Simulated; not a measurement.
# Ta_Si (0) in a 54-atom cell of SiC (F-43m)

Aim: the structure, spin and electronic states of Ta_Si in SiC (F-43m) with charge 0. The model is a cell of 54 host atoms with 1 Si taken out and 1 Ta put in.

Main program and level: unnamed code; plane-wave PAW DFT, r2SCAN; relaxation and single points of a defect supercell.

### Step 1. The structure

The cell holds 54 atoms: 26 Si, 27 C and 1 Ta. Its edges and angles: a = 9.242 Å, b = 9.242 Å, c = 9.242 Å, α = 60.0°, β = 60.0°, γ = 60.0°. It derives from SiC (space group F-43m). Nearest the centre at fractional (0.333, 0.667, 0.667): Ta35 at 0.00 Å, C30 at 1.89 Å, C34 at 1.89 Å, C36 at 1.89 Å, C18 at 1.89 Å, Si25 at 3.08 Å, Si23 at 3.08 Å, Si13 at 3.08 Å.

Coordinates:

```xyz
54
Lattice="0.0000 6.5349 6.5349 6.5349 0.0000 6.5349 6.5349 6.5349 0.0000" Properties=species:S:1:pos:R:3 pbc="T T T"
Si    0.0000    0.0000    0.0000
C     1.0891    1.0891    1.0891
Si    2.1783    2.1783    0.0000
C     3.2674    3.2674    1.0891
Si    4.3566    4.3566    0.0000
C     5.4457    5.4457    1.0891
Si    2.1783    0.0000    2.1783
C     3.2674    1.0891    3.2674
Si    4.3566    2.1783    2.1783
C     5.4457    3.2674    3.2674
Si    6.5349    4.3566    2.1783
C     7.6240    5.4457    3.2674
Si    4.3566    0.0000    4.3566
C     5.4457    1.0891    5.4457
Si    6.5349    2.1783    4.3566
C     7.6240    3.2674    5.4457
Si    8.7132    4.3566    4.3566
C     9.8023    5.4457    5.4457
Si    0.0000    2.1783    2.1783
C     1.0891    3.2674    3.2674
Si    2.1783    4.3566    2.1783
C     3.2674    5.4457    3.2674
Si    4.3566    6.5349    2.1783
C     5.4457    7.6240    3.2674
Si    2.1783    2.1783    4.3566
C     3.2674    3.2674    5.4457
Si    4.3566    4.3566    4.3566
C     5.4457    5.4457    5.4457
Si    6.5349    6.5349    4.3566
C     7.6240    7.6240    5.4457
Si    4.3566    2.1783    6.5349
C     5.4457    3.2674    7.6240
Si    6.5349    4.3566    6.5349
C     7.6240    5.4457    7.6240
Ta    8.7132    6.5349    6.5349
C     9.8023    7.6240    7.6240
Si    0.0000    4.3566    4.3566
C     1.0891    5.4457    5.4457
Si    2.1783    6.5349    4.3566
C     3.2674    7.6240    5.4457
Si    4.3566    8.7132    4.3566
C     5.4457    9.8023    5.4457
Si    2.1783    4.3566    6.5349
C     3.2674    5.4457    7.6240
Si    4.3566    6.5349    6.5349
C     5.4457    7.6240    7.6240
Si    6.5349    8.7132    6.5349
C     7.6240    9.8023    7.6240
Si    4.3566    4.3566    8.7132
C     5.4457    5.4457    9.8023
Si    6.5349    6.5349    8.7132
C     7.6240    7.6240    9.8023
Si    8.7132    8.7132    8.7132
C     9.8023    9.8023    9.8023
```

Known beforehand: the electronic dielectric constant, 7.06, and the static one, 10.43, computed on the host (DFPT, PBEsol, on the r2SCAN cell), and a cell off the functional's own equilibrium shifts the ionic part.

The cell's shortest repeat is 9.2 Å.

The run is spin-polarised, with the moment locked to 1 μB.

### Step 2. Relaxing the atoms, r2SCAN

Random displacements of about 0.05 Å break the site symmetry at the start, so that the relaxation can reach a distorted minimum if there is one. Forces are taken on a 2×2×2 shifted mesh. The electron count is odd, so at least one spin is unpaired; this run locks the moment at 1 μB.

File q0_M1.relax/input.yaml:

```yaml
crystal:
  lattice:
    - [0.0, 2.17829624, 2.17829624]
    - [2.17829624, 0.0, 2.17829624]
    - [2.17829624, 2.17829624, 0.0]
  atoms:
    - { symbol: Si, position: [0.0, 0.0, 0.0] }
    - { symbol: C, position: [0.25, 0.25, 0.25] }
  supercell: [3, 3, 3]
  defects: [{ substitution: { at: 34, symbol: Ta } }]
basis:
  ecutwfc: 500
  xc_grid: 2
hamiltonian:
  xc: r2scan
  pseudopotentials: { kind: paw, paw: { folder: soft_1 } }
kpoints:
  mp_grid: { grid: [2, 2, 2], shift: [0.5, 0.5, 0.5] }
magnetization:
  spin_polarized: true
  initial_magnetization: 1
  spin_locking: { lock_magnetization: hard }
scf:
  occupations: { method: fixed }
  max_iter: 80
output:
  forces: true
  charged_corrections: { epsilon: 7.06, static_epsilon: 10.43 }
relax:
  f_tol: 0.02
  max_steps: 80
  random_displacement: { amplitude: 0.05, seed: 4405 }
checkpoint:
  write: "../q0_M1.relax.run"
  compress: false
  write_wavefunctions: true
  write_every: 100000
```

Run with:

```
dft run input.yaml --threads 4 --pin off --max-ram 7536MiB --backend cpu --events-out ev --progress --plain --runs-dir out
```

Numbers of over 12 decimals in the logs are rounded to 6 here.

Output:

```text
[... repeated set-up lines and file paths are left out, and long positions are rounded to six places ...]
Warning: This run holds its total moment fixed (magnetization.spin_locking.lock_magnetization: hard) and mixes its density by anderson or broyden (scf.mixing.algorithm, typed or taken by auto). [...]
Engine: dft, aarch64-unknown-linux-gnu
Pseudopotentials: kind: paw
Pseudopotential: Si, paw, valence charge 4, recommended cutoff 500 eV (meta_gga), soft_1/Si.paw
Pseudopotential: C, paw, valence charge 4, recommended cutoff 500 eV (meta_gga), soft_1/C.paw
Pseudopotential: Ta, paw, valence charge 13, recommended cutoff 500 eV (meta_gga), soft_1/Ta.paw
Functional definition: r2SCAN
  parameter k0 = 0.174
  parameter k1 = 0.065
  parameter a1 = 4.9479
  exchange = r2scan_x(k0 = k0, k1 = k1, a1 = a1)
  correlation = r2scan_c
Crystal: 54 atoms, lattice volume = 558.142 Å³
Basis set: ecut = 500 eV, 14163 PW (Γ), exchange–correlation on 144×144×144 points (8 copies of the dense FFT grid, shifted against one another)
Bands: 167, of which v1, the nominal top of the filled ones, is band 113 counted from 1 (112 counted from 0)
Symmetry: 1 space group operations
k-points: 4 of 8 (time reversal used)
Non-local potential: Si, projectors of the file, l = 0: 2, l = 1: 2, l = 2: 1
Non-local potential: C, projectors of the file, l = 0: 2, l = 1: 2, l = 2: 1
Non-local potential: Ta, projectors of the file, l = 0: 3, l = 1: 2, l = 2: 2, l = 3: 1
PAW form: soft (Blöchl's): semilocal exchange-correlation on the pseudo side does not see the compensation charge
PAW frozen core: Si, regenerated for the run's functional (the file was generated under x = pbe(κ = 0.804, μ = 0.219515), c = pbe(β = 0.066725))
PAW frozen core: C, regenerated for the run's functional (the file was generated under x = pbe(κ = 0.804, μ = 0.219515), c = pbe(β = 0.066725))
PAW frozen core: Ta, regenerated for the run's functional (the file was generated under x = pbe(κ = 0.804, μ = 0.219515), c = pbe(β = 0.066725))
PAW one-centre angular grid: Si, 302 points (default); XC on 160 Gauss nodes
PAW one-centre angular grid: C, 302 points (default); XC on 219 of its mesh's 2255 points in the sphere
PAW one-centre angular grid: Ta, 590 points (default); XC on 160 Gauss nodes
Initial density: superposition of atomic densities (chi_scale 0.1, normalization cell, long waves kept (reshape's long-wave potential 0.18 eV rms))
Starting moments: Σ|m| = 1 μB on 54 of 54 sites
Initial wavefunctions: pseudopotential atomic-orbital guess
Functional: x = r2scan, c = r2scan; τ floored in thin density (d = 2e-4 eV/Å³)
SCF iter   1: F=—  HF=-33405.005282 eV  |F-HF|=—  |Δ(HF+E_count)|=         —  Δρ=7.33e-2 (↑7.31e-2 ↓7.33e-2)  dr2=1.56e2  dr2_τ=3.94e0  dr2_m=1.12e-1  M=1.000 μB ∫|m|=1.004 μB  β_m=1.20  ethr=3.10e-3  ⟨swp⟩=4.2  Hψ=4606  notcnv=0  defer=412
preconditioner: auto → Resta (q_TF=auto, 2.345 Å⁻¹)  ε∞=4.0  [insulator: Δε(μ)=0.164 eV  Ē_g=13.441 eV  n_scr=112 (ndim 8)  ℏωp=23.2 eV  f_vac=0.000  ε∞_Penn≈4.0]
spin=Collinear: Resta preconditioning applied to the charge; magnetization (m = ρ↑ − ρ↓) channel mixes plain (no charge-response kernel on spin).
SCF iter   2: F=—  HF=-33374.512030 eV  |F-HF|=—  |Δ(HF+E_count)|=    3.05e1  Δρ=4.32e-2 (↑4.28e-2 ↓4.32e-2)  dr2=5.24e1  dr2_τ=2.02e-1  dr2_m=8.31e-3  M=1.000 μB ∫|m|=1.057 μB  β_m=1.20  ethr=3.10e-3  ⟨swp⟩=3.0  Hψ=2353  notcnv=0  defer=405  κ⁻¹=1.0e0(r=1)
SCF iter   3: F=—  HF=-33364.597384 eV  |F-HF|=—  |Δ(HF+E_count)|=    9.91e0  Δρ=1.63e-2 (↑1.63e-2 ↓1.59e-2)  dr2=4.06e0  dr2_τ=2.86e-2  dr2_m=2.63e-2  M=1.000 μB ∫|m|=1.112 μB  β_m=1.20  ethr=3.10e-3  ⟨swp⟩=3.9  Hψ=2103  notcnv=0  defer=411  κ⁻¹=6.4e-2(r=2)
SCF iter   4: F=—  HF=-33365.013114 eV  |F-HF|=—  |Δ(HF+E_count)|=   4.16e-1  Δρ=1.10e-2 (↑1.09e-2 ↓1.10e-2)  dr2=1.59e0  dr2_τ=1.02e-2  dr2_m=7.58e-4  M=1.000 μB ∫|m|=1.062 μB  β_m=1.20  ethr=1.80e-3  ⟨swp⟩=3.0  Hψ=2317  notcnv=0  defer=409  κ⁻¹=5.6e-3(r=3)
SCF iter   5: F=—  HF=-33365.252611 eV  |F-HF|=—  |Δ(HF+E_count)|=   2.39e-1  Δρ=3.40e-3 (↑3.40e-3 ↓3.36e-3)  dr2=1.91e-1  dr2_τ=1.74e-3  dr2_m=1.35e-3  M=1.000 μB ∫|m|=1.047 μB  β_m=1.20  ethr=7.06e-4  ⟨swp⟩=3.6  Hψ=1594  notcnv=0  defer=420  κ⁻¹=9.6e-4(r=4)
SCF iter   6: F=—  HF=-33365.286538 eV  |F-HF|=—  |Δ(HF+E_count)|=   3.39e-2  Δρ=1.33e-3 (↑1.33e-3 ↓1.26e-3)  dr2=3.25e-2  dr2_τ=2.19e-4  dr2_m=2.64e-4  M=1.000 μB ∫|m|=1.051 μB  β_m=1.20  ethr=8.49e-5  ⟨swp⟩=3.2  Hψ=1609  notcnv=0  defer=420  κ⁻¹=3.8e-4(r=5)
SCF iter   7: F=—  HF=-33365.289274 eV  |F-HF|=—  |Δ(HF+E_count)|=   2.74e-3  Δρ=4.86e-4 (↑4.77e-4 ↓4.86e-4)  dr2=2.75e-3  dr2_τ=3.83e-5  dr2_m=8.16e-5  M=1.000 μB ∫|m|=1.055 μB  β_m=1.20  ethr=1.44e-5  ⟨swp⟩=3.6  Hψ=1881  notcnv=0  defer=420  κ⁻¹=3.7e-5(r=6)
SCF iter   8: F=—  HF=-33365.289721 eV  |F-HF|=—  |Δ(HF+E_count)|=   4.47e-4  Δρ=3.37e-4 (↑3.35e-4 ↓3.37e-4)  dr2=1.27e-3  dr2_τ=1.07e-5  dr2_m=2.47e-6  M=1.000 μB ∫|m|=1.053 μB  β_m=1.20  ethr=1.22e-6  ⟨swp⟩=1.6  Hψ=1397  notcnv=0  defer=420  κ⁻¹=4.5e-6(r=7)
SCF iter   9: F=—  HF=-33365.290227 eV  |F-HF|=—  |Δ(HF+E_count)|=   5.06e-4  Δρ=1.00e-4 (↑1.00e-4 ↓8.67e-5)  dr2=1.04e-4  dr2_τ=2.45e-6  dr2_m=5.37e-6  M=1.000 μB ∫|m|=1.051 μB  β_m=1.20  ethr=5.63e-7  ⟨swp⟩=2.0  Hψ=1846  notcnv=0  defer=420  κ⁻¹=7.6e-7(r=8)
SCF iter  10: F=—  HF=-33365.290298 eV  |F-HF|=—  |Δ(HF+E_count)|=   7.09e-5  Δρ=3.04e-5 (↑3.04e-5 ↓2.94e-5)  dr2=1.75e-5  dr2_τ=9.93e-8  dr2_m=5.82e-8  M=1.000 μB ∫|m|=1.052 μB  β_m=1.20  ethr=4.61e-8  ⟨swp⟩=2.0  Hψ=1827  notcnv=0  defer=420  κ⁻¹=2.4e-7(r=8)
SCF iter  11: F=—  HF=-33365.290296 eV  |F-HF|=—  |Δ(HF+E_count)|=   1.75e-6  Δρ=1.38e-5 (↑1.38e-5 ↓1.38e-5)  dr2=2.63e-6  dr2_τ=4.08e-8  dr2_m=6.07e-8  M=1.000 μB ∫|m|=1.053 μB  β_m=1.20  ethr=4.44e-9  ⟨swp⟩=4.0  Hψ=3698  notcnv=0  κ⁻¹=1.6e-6(r=8)
SCF iter  12: F=-33365.290295 eV  HF=-33365.290295 eV  |F-HF|=5.05e-8  |Δ(HF+E_count)|=   6.96e-7  Δρ=6.93e-6 (↑6.93e-6 ↓6.81e-6)  dr2=7.18e-7  dr2_τ=6.55e-9  dr2_m=6.42e-9  M=1.000 μB ∫|m|=1.053 μB  ethr=1.17e-9  ⟨swp⟩=3.0  Hψ=2994  notcnv=0
SCF 1 converged in 12 iterations: F = -33365.290295 eV  dr2 = 7.18e-7
  greatest PAW one-centre occupation: 1.000 electrons in one spin orbital (limit 2), on the Ta atom at site 34 (counted from 0), in its partial waves of l = 0
relax step   1: F+E_penalty+E_count = -33365.29029538 eV  Δ(F+E_penalty+E_count) = +0.000e0 eV  max|allowed force component| = 4.474e0 eV/Å  Δτ_max = 0.0000 Å  (12 SCF iters, dr2 threshold 1.00e-5 eV, accepted)
[... the SCF cycles and remarks between the steps are left out from here to the last step ...]
relax step   2: F+E_penalty+E_count = -33368.39642251 eV  Δ(F+E_penalty+E_count) = -3.106e0 eV  max|allowed force component| = 1.077e0 eV/Å  Δτ_max = 0.1477 Å  (8 SCF iters, dr2 threshold 1.00e-4 eV, accepted)
relax step   3: F+E_penalty+E_count = -33368.82104097 eV  Δ(F+E_penalty+E_count) = -4.246e-1 eV  max|allowed force component| = 2.234e-1 eV/Å  Δτ_max = 0.0386 Å  (9 SCF iters, dr2 threshold 7.24e-5 eV, accepted)
relax step   4: F+E_penalty+E_count = -33368.81941165 eV  Δ(F+E_penalty+E_count) = +1.629e-3 eV  max|allowed force component| = 2.555e-1 eV/Å  Δτ_max = 0.0396 Å  (8 SCF iters, dr2 threshold 3.12e-6 eV, rejected (line search))
relax step   5: F+E_penalty+E_count = -33368.82548866 eV  Δ(F+E_penalty+E_count) = -4.448e-3 eV  max|allowed force component| = 1.729e-2 eV/Å  Δτ_max = 0.0175 Å  (10 SCF iters, accepted)
relax step   6: F+E_penalty+E_count = -33368.82551658 eV  Δ(F+E_penalty+E_count) = -2.792e-5 eV  max|allowed force component| = 7.986e-3 eV/Å  Δτ_max = 0.0013 Å  (8 SCF iters, accepted)
SCF iter   1: F=—  HF=-33368.825502 eV  |F-HF|=—  |Δ(HF+E_count)|=         —  Δρ=2.90e-5 (↑2.90e-5 ↓2.69e-5)  dr2=9.42e-6  dr2_τ=1.83e-5  dr2_m=3.50e-7  M=1.000 μB ∫|m|=1.053 μB  β_m=1.20  ethr=4.38e-8  ⟨swp⟩=4.0  Hψ=2644  notcnv=0  defer=395
SCF iter   2: F=—  HF=-33368.825524 eV  |F-HF|=—  |Δ(HF+E_count)|=   2.17e-5  Δρ=2.50e-5 (↑2.50e-5 ↓1.93e-5)  dr2=5.83e-6  dr2_τ=7.99e-8  dr2_m=1.72e-7  M=1.000 μB ∫|m|=1.053 μB  β_m=1.20  ethr=4.18e-9  ⟨swp⟩=2.0  Hψ=2291  notcnv=0  defer=400  κ⁻¹=1.0e0(r=1)
SCF iter   3: F=—  HF=-33368.825524 eV  |F-HF|=—  |Δ(HF+E_count)|=   7.28e-7  Δρ=1.99e-5 (↑1.99e-5 ↓1.46e-5)  dr2=3.73e-6  dr2_τ=4.10e-8  dr2_m=7.11e-8  M=1.000 μB ∫|m|=1.053 μB  β_m=1.20  ethr=2.59e-9  ⟨swp⟩=2.0  Hψ=1833  notcnv=0  defer=401  κ⁻¹=4.5e-2(r=2)
SCF iter   4: F=—  HF=-33368.825525 eV  |F-HF|=—  |Δ(HF+E_count)|=   4.13e-7  Δρ=1.39e-5 (↑1.39e-5 ↓1.13e-5)  dr2=2.25e-6  dr2_τ=1.31e-8  dr2_m=1.10e-8  M=1.000 μB ∫|m|=1.053 μB  β_m=1.20  ethr=1.66e-9  ⟨swp⟩=2.0  Hψ=1852  notcnv=0  defer=403  κ⁻¹=4.3e-3(r=3)
SCF iter   5: F=—  HF=-33368.825525 eV  |F-HF|=—  |Δ(HF+E_count)|=   1.28e-7  Δρ=3.32e-6 (↑2.13e-6 ↓3.32e-6)  dr2=1.05e-7  dr2_τ=2.72e-9  dr2_m=8.61e-9  M=1.000 μB ∫|m|=1.053 μB  β_m=1.20  ethr=1.00e-9  ⟨swp⟩=2.0  Hψ=1859  notcnv=0  defer=405  κ⁻¹=3.9e-4(r=4)
SCF iter   6: F=—  HF=-33368.825525 eV  |F-HF|=—  |Δ(HF+E_count)|=   6.81e-8  Δρ=1.52e-6 (↑1.52e-6 ↓1.33e-6)  dr2=2.14e-8  dr2_τ=6.16e-10  dr2_m=1.81e-9  M=1.000 μB ∫|m|=1.053 μB  β_m=1.20  ethr=4.44e-11  ⟨swp⟩=4.0  Hψ=3775  notcnv=0  κ⁻¹=1.8e-4(r=5)
SCF iter   7: F=-33368.825525 eV  HF=-33368.825525 eV  |F-HF|=1.21e-9  |Δ(HF+E_count)|=   6.86e-9  Δρ=8.32e-7 (↑8.32e-7 ↓7.72e-7)  dr2=7.27e-9  dr2_τ=1.11e-10  dr2_m=1.24e-10  M=1.000 μB ∫|m|=1.053 μB  ethr=9.50e-12  ⟨swp⟩=4.0  Hψ=3289  notcnv=0
SCF 7 converged in 7 iterations: F = -33368.825525 eV  dr2 = 7.27e-9
relax step   7: F+E_penalty+E_count = -33368.82552506 eV  Δ(F+E_penalty+E_count) = -8.477e-6 eV  max|allowed force component| = 2.753e-3 eV/Å  Δτ_max = 0.0009 Å  (7 SCF iters, accepted)
NSCF: frozen V_eff on 4 k-points
the band table was solved once a step of the walk had ended and its energy, with any forces and stress, was formed, with the checks that follow a solve (7885 applications of the Hamiltonian). They found nothing against the state; [...]
iter 1 solved again at ethr=3.23e-12 eV; its pass at ethr=3.10e-3 eV (dr2=7.26e-9 eV) is discarded
SCF iter   1: F=—  HF=-33368.825525 eV  |F-HF|=—  |Δ(HF+E_count)|=         —  Δρ=8.32e-7 (↑8.32e-7 ↓7.71e-7)  dr2=7.25e-9  dr2_τ=1.11e-10  dr2_m=1.25e-10  M=1.000 μB ∫|m|=1.053 μB  β_m=1.20  ethr=3.23e-12  ⟨swp⟩=2.0  Hψ=4549  notcnv=0
SCF iter   2: F=-33368.825525 eV  HF=-33368.825525 eV  |F-HF|=6.77e-10  |Δ(HF+E_count)|=   1.04e-9  Δρ=6.04e-7 (↑6.04e-7 ↓5.82e-7)  dr2=4.04e-9  dr2_τ=5.07e-11  dr2_m=1.35e-11  M=1.000 μB ∫|m|=1.053 μB  ethr=3.22e-12  ⟨swp⟩=2.0  Hψ=2266  notcnv=0
SCF 8 converged in 2 iterations: F = -33368.825525 eV  dr2 = 4.04e-9
NSCF: frozen V_eff on 4 k-points
the band table was solved once a step of the walk had ended and its energy, with any forces and stress, was formed, with the checks that follow a solve (4977 applications of the Hamiltonian). They found nothing against the state; [...]
SCF converged after 2 iterations
Stability not checked: this state was not tested for a lower state beside it, because the mixer in use, unlike msr1, does not test its closes by its own steps (another_mixer; see scf.mixing.algorithm and scf.lower_state_search)
Magnetization: 1.0000 μB (113.0000 up, 112.0000 down)
Absolute magnetization: 1.0555 μB (∫|ρ↑−ρ↓|, with the PAW one-centre terms)
Spin contamination: 0.0015 ħ² per cell (⟨S²⟩ above its minimum at these occupations)
Per-site moments (μB) at R_I (Å): [(0.0023668, 0.777199), (0.000657055, 0.776388), (0.00214267, 0.777505), [... 51 left out ...]
Free energy (F): -33368.825525 eV
Harris-Foulkes:  -33368.825525 eV  (|F-HF|=6.77e-10)
Internal energy: -33368.825525 eV  (E = F + TS)
E sigma→0 (E₀):  -33368.825525 eV
Fermi energy:    11.967431 (↑ 12.111510, ↓ 9.543855) eV
--- Per-component energies (eV) ---
  E_band       = 515.759053
  E_kinetic    = 3976.862576
  E_local      = -3647.085802  (includes V_loc(G=0)·N_el)
  E_nonlocal   = 1159.229341
  E_hartree    = 1309.463224
  E_xc         = -2994.789082
  E_vxc        = -3393.950763  (∫ρ·V_xc dr)
  E_paw        = -24553.609254  (= ΣΔE_a)
  E_vpaw       = -357.212684  (= ΣTr[D̂ρ^β])
  E_aug_tail   = 0.000458  (compensation charges beyond the density's cutoff)
  E_vtau       = 158.989535  (kinetic-family band-sum trace: ∫τ·v_τ [+ j·A + Jᵃ·Aᵃ] dr)
  E_ewald      = -8615.484292
  E_core_change = -3.412693  (= ΣΔE_core)
  E_smearing   = -0.000000  (= −TS)
  E_closure    = -0.000000  (closes the sum)
  Σ components = -33368.825525   (vs F -33368.825525, Δ=0.00e0)
--- Forces (eV/Å), atoms counted from 1 ---
  atom   1  Si     0.00008511    -0.00005708     0.00024646
  atom   2  C     -0.00049859    -0.00002537    -0.00011457
  [... 2 atoms left out ...]
  atom   5  Si    -0.00247086     0.00047631    -0.00038006
  [... 7 atoms left out ...]
  atom  13  Si    -0.00016033    -0.00004792     0.00009385
  [... 4 atoms left out ...]
  atom  18  C      0.00272964    -0.00050198     0.00105449
  [... 4 atoms left out ...]
  atom  23  Si    -0.00039201     0.00028069    -0.00011035
  [... 6 atoms left out ...]
  atom  30  C      0.00005412    -0.00198033    -0.00063502
  atom  31  Si    -0.00020733    -0.00000546     0.00028911
  [... 2 atoms left out ...]
  atom  34  C      0.00070916    -0.00106131     0.00130410
  atom  35  Ta    -0.00228456     0.00251508    -0.00173710
  atom  36  C      0.00074974    -0.00085738     0.00031261
  [... 16 atoms left out ...]
  atom  53  Si     0.00039808     0.00012746     0.00028455
  [... 1 atom left out ...]
  max |Σ_I F_I| component: 2.91e-3 eV/Å
--- Band table (eV; the first three rows and the last of 8) ---
  k-point 0 ↑: bands = ["-59.1059", "-25.1965", "-25.1903", "-25.1778", [... 159 left out ...] "18.4356", "18.4403", "18.6643", "18.7856"]
  k-point 1 ↑: bands = ["-59.1059", "-25.1965", "-25.1903", "-25.1778", [... 159 left out ...] "18.3500", "18.3901", "18.4715", "18.4907"]
  [... further k-points left out ...]
--- Relaxed structure (7 steps of the walk, 6 accepted, 0 SCFs on fresh bases) ---
  F+E_penalty+E_count = -33368.82552506 eV   max|allowed force component| = 2.753e-3 eV/Å
  atoms:
    - { symbol: Si, position: [-0.000719, 5.654509590833772e-5, 0.000543] }
    - { symbol: C, position: [0.083116, 0.083073, 0.083566] }
    [... 2 atoms left out ...]
    - { symbol: Si, position: [-0.002876, 0.003261, 0.666323] }
    [... 7 atoms left out ...]
    - { symbol: Si, position: [-0.002687, 0.665573, 0.003404] }
    [... 4 atoms left out ...]
    - { symbol: C, position: [0.066243, 0.755011, 0.755902] }
    [... 4 atoms left out ...]
    - { symbol: Si, position: [0.332469, 0.003937, 0.666524] }
    [... 6 atoms left out ...]
    - { symbol: C, position: [0.421382, 0.400010, 0.755895] }
    - { symbol: Si, position: [0.332231, 0.665882, 0.004474] }
    [... 2 atoms left out ...]
    - { symbol: C, position: [0.421877, 0.755502, 0.398528] }
    - { symbol: Ta, position: [0.334730, 0.668563, 0.665945] }
    - { symbol: C, position: [0.422608, 0.756218, 0.757239] }
    [... 16 atoms left out ...]
    - { symbol: Si, position: [0.670298, 0.666092, 0.666498] }
    [... 1 atom left out ...]
```

Wall time 7.5 min (4 threads of Arm Neoverse V1, shared host); peak memory 3.4 GiB.

The steps of the relaxation:

| step | energy less that of the first step (eV) | largest force component (eV/Å) |
| --- | --- | --- |
| 1 | 0.0000 | 4.4740 |
| 2 | -3.1061 | 1.0766 |
| 3 | -3.5307 | 0.2234 |
| 4 | -3.5291 | 0.2555 |
| 5 | -3.5352 | 0.0173 |
| 6 | -3.5352 | 0.0080 |
| 7 | -3.5352 | 0.0028 |

Relaxation step 4 was tried and not accepted.

The atoms that moved most (Å, from the sites as typed, ahead of the random displacement, the mean shift of all atoms taken out):

| atom | dx | dy | dz | length |
| --- | --- | --- | --- | --- |
| C36 | 0.087 | 0.087 | 0.083 | 0.148 |
| C34 | -0.084 | -0.083 | 0.073 | 0.139 |
| C18 | 0.070 | -0.072 | -0.076 | 0.126 |
| C30 | -0.071 | 0.070 | -0.075 | 0.125 |
| Si33 | -0.024 | -0.024 | -0.008 | 0.034 |
| Si31 | 0.023 | 0.023 | -0.009 | 0.034 |
| Si23 | 0.024 | -0.006 | 0.023 | 0.034 |
| Si53 | -0.006 | 0.024 | 0.023 | 0.034 |

The largest force component ends at 0.0028 eV/Å, within the tolerance of 0.02 eV/Å. The energy fell by 3.54 eV, counted from the randomly displaced start.

Neighbours of Ta35 at the end:

| atom | distance (Å) |
| --- | --- |
| C36 | 2.014 |
| C34 | 2.018 |
| C18 | 2.026 |
| C30 | 2.027 |
| Si23 | 3.092 |
| Si53 | 3.092 |
| Si21 | 3.097 |
| Si51 | 3.098 |
| Si31 | 3.105 |
| Si5 | 3.107 |
| Si47 | 3.108 |
| Si13 | 3.119 |
| Si25 | 3.119 |
| Si33 | 3.123 |
| Si17 | 3.128 |
| Si29 | 3.128 |

(Part 1 of 2 ends here.)

[Logs are printed without paths, hosts, clocks, repeated set-up lines and the standing remarks that a program may print on its own settings, such as how far it seeks lower states.]

[Hosts, paths, dates, database ids (printed as entryN), source tags and the programs' standing remarks are cut or masked in the printed files.]

[A defect's name tells the site on which it was built; relaxed atoms can leave that site.]

[For some hosts the program warned that the k-mesh of the response run may be too coarse for force constants and the static dielectric constant; such warnings are not shown here.]
